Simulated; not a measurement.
# H_F (−1) in a 72-atom cell of MgF2 (P4_2/mnm)

One charge state (−1) of a hydrogen on a lattice site in MgF2 (P4_2/mnm), run in a cell of 72 host atoms with 1 F taken out and 1 H put in.

Calculated with an electronic-structure code; plane-wave PAW DFT, PBEsol and r2SCAN; relaxation and single points of a defect supercell at fixed charge in a uniform background.

Most raw output is cut from this account.

### Step 1. Set-up

The cell holds 72 atoms: 24 Mg, 47 F and 1 H. Cell: a = 9.279 Å, b = 9.279 Å, c = 9.191 Å, α = 90.0°, β = 90.0°, γ = 90.0°. It derives from MgF2 (space group P4_2/mnm). Nearest the centre at fractional (0.402, 0.598, 0.500): H28 at 0.00 Å, Mg25 at 1.99 Å, Mg62 at 2.00 Å, Mg68 at 2.00 Å, F48 at 2.58 Å, F29 at 2.82 Å, F15 at 2.82 Å, F35 at 2.82 Å. The cell carries charge −1.

Known beforehand: the electronic dielectric constant, (2.03, 2.03, 2.06), and the static one, (5.73, 5.73, 4.84), from a response run on this crystal (DFPT, PBEsol) at that run's own cell.

The cell's shortest repeat is 9.2 Å.

Spin is on, and the cell's moment is fixed at 1 μB.

### Step 2. Geometry, PBEsol

Each atom starts 0.05 Å or so off its site in a random direction: a symmetric start keeps its symmetry, and would miss off-centre moves and Jahn–Teller distortions. Forces are taken at one point at (¼, ¼, ¼). The cell holds 1 electron more than the neutral one, with a uniform background that keeps it neutral on the whole. The electron count is odd, so at least one spin is unpaired; this run locks the moment at 1 μB.

Input file qm1_M1.relax/input.yaml:

```yaml
crystal:
  lattice:
    - [9.27873723, 0.0, 0.0]
    - [0.0, 9.27873723, 0.0]
    - [0.0, 0.0, 9.19092355]
  atoms:
    - { symbol: Mg, position: [0.25, 0.25, 0.16666667] }
    - { symbol: Mg, position: [0.0, 0.0, 0.0] }
    - { symbol: F, position: [0.34826869, 0.34826869, 0.0] }
    - { symbol: F, position: [0.40173131, 0.09826869, 0.16666667] }
    - { symbol: F, position: [0.15173131, 0.15173131, 0.0] }
    - { symbol: F, position: [0.09826869, 0.40173131, 0.16666667] }
    - { symbol: Mg, position: [0.25, 0.25, 0.5] }
    - { symbol: Mg, position: [0.0, 0.0, 0.33333333] }
    - { symbol: F, position: [0.34826869, 0.34826869, 0.33333333] }
    - { symbol: F, position: [0.40173131, 0.09826869, 0.5] }
    - { symbol: F, position: [0.15173131, 0.15173131, 0.33333333] }
    - { symbol: F, position: [0.09826869, 0.40173131, 0.5] }
    - { symbol: Mg, position: [0.25, 0.25, 0.83333333] }
    - { symbol: Mg, position: [0.0, 0.0, 0.66666667] }
    - { symbol: F, position: [0.34826869, 0.34826869, 0.66666667] }
    - { symbol: F, position: [0.40173131, 0.09826869, 0.83333333] }
    - { symbol: F, position: [0.15173131, 0.15173131, 0.66666667] }
    - { symbol: F, position: [0.09826869, 0.40173131, 0.83333333] }
    - { symbol: Mg, position: [0.25, 0.75, 0.16666667] }
    - { symbol: Mg, position: [0.0, 0.5, 0.0] }
    - { symbol: F, position: [0.34826869, 0.84826869, 0.0] }
    - { symbol: F, position: [0.40173131, 0.59826869, 0.16666667] }
    - { symbol: F, position: [0.15173131, 0.65173131, 0.0] }
    - { symbol: F, position: [0.09826869, 0.90173131, 0.16666667] }
    - { symbol: Mg, position: [0.25, 0.75, 0.5] }
    - { symbol: Mg, position: [0.0, 0.5, 0.33333333] }
    - { symbol: F, position: [0.34826869, 0.84826869, 0.33333333] }
    - { symbol: H, position: [0.40173131, 0.59826869, 0.5] }
    - { symbol: F, position: [0.15173131, 0.65173131, 0.33333333] }
    - { symbol: F, position: [0.09826869, 0.90173131, 0.5] }
    - { symbol: Mg, position: [0.25, 0.75, 0.83333333] }
    - { symbol: Mg, position: [0.0, 0.5, 0.66666667] }
    - { symbol: F, position: [0.34826869, 0.84826869, 0.66666667] }
    - { symbol: F, position: [0.40173131, 0.59826869, 0.83333333] }
    - { symbol: F, position: [0.15173131, 0.65173131, 0.66666667] }
    - { symbol: F, position: [0.09826869, 0.90173131, 0.83333333] }
    - { symbol: Mg, position: [0.75, 0.25, 0.16666667] }
    - { symbol: Mg, position: [0.5, 0.0, 0.0] }
    - { symbol: F, position: [0.84826869, 0.34826869, 0.0] }
    - { symbol: F, position: [0.90173131, 0.09826869, 0.16666667] }
    - { symbol: F, position: [0.65173131, 0.15173131, 0.0] }
    - { symbol: F, position: [0.59826869, 0.40173131, 0.16666667] }
    - { symbol: Mg, position: [0.75, 0.25, 0.5] }
    - { symbol: Mg, position: [0.5, 0.0, 0.33333333] }
    - { symbol: F, position: [0.84826869, 0.34826869, 0.33333333] }
    - { symbol: F, position: [0.90173131, 0.09826869, 0.5] }
    - { symbol: F, position: [0.65173131, 0.15173131, 0.33333333] }
    - { symbol: F, position: [0.59826869, 0.40173131, 0.5] }
    - { symbol: Mg, position: [0.75, 0.25, 0.83333333] }
    - { symbol: Mg, position: [0.5, 0.0, 0.66666667] }
    - { symbol: F, position: [0.84826869, 0.34826869, 0.66666667] }
    - { symbol: F, position: [0.90173131, 0.09826869, 0.83333333] }
    - { symbol: F, position: [0.65173131, 0.15173131, 0.66666667] }
    - { symbol: F, position: [0.59826869, 0.40173131, 0.83333333] }
    - { symbol: Mg, position: [0.75, 0.75, 0.16666667] }
    - { symbol: Mg, position: [0.5, 0.5, 0.0] }
    - { symbol: F, position: [0.84826869, 0.84826869, 0.0] }
    - { symbol: F, position: [0.90173131, 0.59826869, 0.16666667] }
    - { symbol: F, position: [0.65173131, 0.65173131, 0.0] }
    - { symbol: F, position: [0.59826869, 0.90173131, 0.16666667] }
    - { symbol: Mg, position: [0.75, 0.75, 0.5] }
    - { symbol: Mg, position: [0.5, 0.5, 0.33333333] }
    - { symbol: F, position: [0.84826869, 0.84826869, 0.33333333] }
    - { symbol: F, position: [0.90173131, 0.59826869, 0.5] }
    - { symbol: F, position: [0.65173131, 0.65173131, 0.33333333] }
    - { symbol: F, position: [0.59826869, 0.90173131, 0.5] }
    - { symbol: Mg, position: [0.75, 0.75, 0.83333333] }
    - { symbol: Mg, position: [0.5, 0.5, 0.66666667] }
    - { symbol: F, position: [0.84826869, 0.84826869, 0.66666667] }
    - { symbol: F, position: [0.90173131, 0.59826869, 0.83333333] }
    - { symbol: F, position: [0.65173131, 0.65173131, 0.66666667] }
    - { symbol: F, position: [0.59826869, 0.90173131, 0.83333333] }
  host:
    repeats: [2, 2, 3]
    atoms:
      - { symbol: Mg, position: [0.5, 0.5, 0.5] }
      - { symbol: Mg, position: [0.0, 0.0, 0.0] }
      - { symbol: F, position: [0.69653738, 0.69653738, 0.0] }
      - { symbol: F, position: [0.80346262, 0.19653738, 0.5] }
      - { symbol: F, position: [0.30346262, 0.30346262, 0.0] }
      - { symbol: F, position: [0.19653738, 0.80346262, 0.5] }
total_charge: -1
basis:
  ecutwfc: 420
  xc_grid: 2
hamiltonian:
  xc: pbesol
  pseudopotentials: { kind: paw, paw: { folder: soft_1 }, xc_functional: pbe }
kpoints:
  mp_grid: { grid: [1, 1, 1], shift: [0.25, 0.25, 0.25] }
magnetization:
  spin_polarized: true
  initial_magnetization: 1
  spin_locking: { lock_magnetization: hard }
scf:
  occupations: { method: fixed }
  max_iter: 60
output:
  forces: true
  charged_corrections:
    epsilon: [2.03, 2.03, 2.06]
    static_epsilon: [5.73, 5.73, 4.84]
    defect_position: [0.401731, 0.598269, 0.5]
relax:
  f_tol: 0.02
  max_steps: 80
  random_displacement: { amplitude: 0.05, seed: 6460 }
checkpoint:
  write: "../qm1_M1.relax.run"
  compress: false
  write_wavefunctions: true
  write_every: 100000
```

Launch:

```console
> dft run input.yaml --threads 4 --pin off --max-ram 7536MiB --backend cpu --events-out ev --progress --plain --runs-dir out
```

Run time: 2.9 min. Hardware: 4 threads of Arm Neoverse N1, shared host; peak memory 3.1 GiB; 11 min of CPU time.

Relaxation path:

| step | energy less that of the first step (eV) | largest force component (eV/Å) |
| --- | --- | --- |
| 1 | 0.0000 | 0.7801 |
| 2 | -0.3547 | 0.5542 |
| 3 | -0.7140 | 0.0293 |
| 4 | -0.7149 | 0.0049 |

The atoms that moved most (Å, from the sites as typed, ahead of the random displacement, the mean shift of all atoms taken out):

| atom | dx | dy | dz | length |
| --- | --- | --- | --- | --- |
| Mg25 | 0.021 | -0.021 | 0.000 | 0.030 |
| F35 | 0.017 | -0.016 | -0.005 | 0.024 |
| F27 | 0.016 | -0.017 | 0.005 | 0.024 |
| Mg62 | -0.015 | 0.013 | 0.011 | 0.022 |
| Mg68 | -0.013 | 0.014 | -0.011 | 0.022 |
| F29 | 0.015 | -0.013 | 0.006 | 0.021 |
| F33 | 0.013 | -0.015 | -0.006 | 0.021 |
| F30 | 0.012 | -0.013 | 0.000 | 0.018 |

The largest force component ends at 0.0049 eV/Å, within the tolerance of 0.02 eV/Å. The energy fell by 0.71 eV, counted from the randomly displaced start.

Neighbours of H28 at the end:

| atom | distance (Å) |
| --- | --- |
| Mg25 | 1.972 |
| Mg68 | 1.975 |
| Mg62 | 1.975 |
| F48 | 2.556 |
| F65 | 2.807 |
| F15 | 2.807 |
| F71 | 2.810 |
| F9 | 2.810 |
| F27 | 2.811 |
| F35 | 2.812 |
| F33 | 2.813 |
| F29 | 2.814 |

[end of part 1 of 2]

[Logs are printed without paths, hosts, clocks, repeated set-up lines and the standing remarks that a program may print on its own settings, such as how far it seeks lower states.]

[Hosts, paths, dates, database ids (printed as entryN), source tags and the programs' standing remarks are cut or masked in the printed files.]

[A defect's name tells the site on which it was built; relaxed atoms can leave that site.]

[For some hosts the program warned that the k-mesh of the response run may be too coarse for force constants and the static dielectric constant; such warnings are not shown here.]
